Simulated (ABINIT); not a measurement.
Two runs on AlP (F-43m).

It takes space group F-43m (No. 216, cubic). The conventional cell has a = 5.473 Å, b = 5.473 Å, c = 5.473 Å, α = 90.00°, β = 90.00°, γ = 90.00°. Nearest to Al lie 4 P at 2.37 Å. P has 4 Al at 2.37 Å nearest. Farther neighbours are not listed.

```
Al P
1.0
     0.00000    2.73648    2.73648
     2.73648    0.00000    2.73648
     2.73648    2.73648    0.00000
Al P
1 1
Direct
  0.00000 0.00000 0.00000
  0.75000 0.75000 0.75000
```

The cell and positions are those that the Materials Project relaxed with its own functionals (PBE, PBE+U or r2SCAN), kept fixed.

The first (ABINIT, G0W0 on PBE, norm-conserving files, 6×6×6 mesh, 134 bands, screening to 149.7 eV, Godby-Needs plasmon pole) moved the gap on the mesh from 1.59 eV to 2.37 eV.

What gap does the second give (ABINIT, G0W0 on PBE, norm-conserving files, 6×6×6 mesh, 318 bands, screening to 269.4 eV, Godby-Needs plasmon pole)?

2.42 eV, that is +0.06 eV from the first. More bands and a higher cutoff deepen the correlation part, unequally for the two edges.

In the G0W0 run levels were corrected at 3 k points alone, so a gap called «on the mesh» is the least over those, and an edge elsewhere would be missed.

Measured cost of this study's runs, whether or not they are used above (ABINIT, PBE, AlP, 2 atoms, k-mesh 6×6×6, cutoff 18 Ha), all on 4 MPI ranks of Arm Neoverse V2, shared host:

| run | bands | screening cutoff | frequencies | wall time |
| --- | --- | --- | --- | --- |
| SCF | – | – | – | 2.8 s |
| states at fixed density | 1052 | – | – | 8.5 s |
| screening | 134 | 5.5 Ha | plasmon pole | 42 s |
| G0W0 self-energy | 134 | 5.5 Ha | plasmon pole | 18 s |
| screening | 318 | 9.9 Ha | plasmon pole | 3.2 min |
| G0W0 self-energy | 318 | 9.9 Ha | plasmon pole | 3.3 min |

Each time is that of one step. Some steps read the files of earlier runs, which need not all be listed here.

[Paths, hosts, dates, memory and timing lines, banners, echoed tables and standing remarks are left out of the program output.]

[Logs are printed without paths, hosts, clocks, repeated set-up lines and the standing remarks that a program may print on its own settings, such as how far it seeks lower states.]

[Runs of the session that timed out or met a known fault of the program may be left out.]

[Hosts, paths, dates, database ids (printed as entryN), source tags and the programs' standing remarks are cut or masked in the printed files.]

[G0W0 gaps are taken among the corrected bands and points alone; a level outside them can change the order at an edge.]

[Where the unnamed code stands beside ABINIT at settings called matched, ABINIT's density can come from a denser mesh and the files from another edition; pairs whose starting gaps differed by over 0.03 eV were left out, so agreement reads better than it is.]
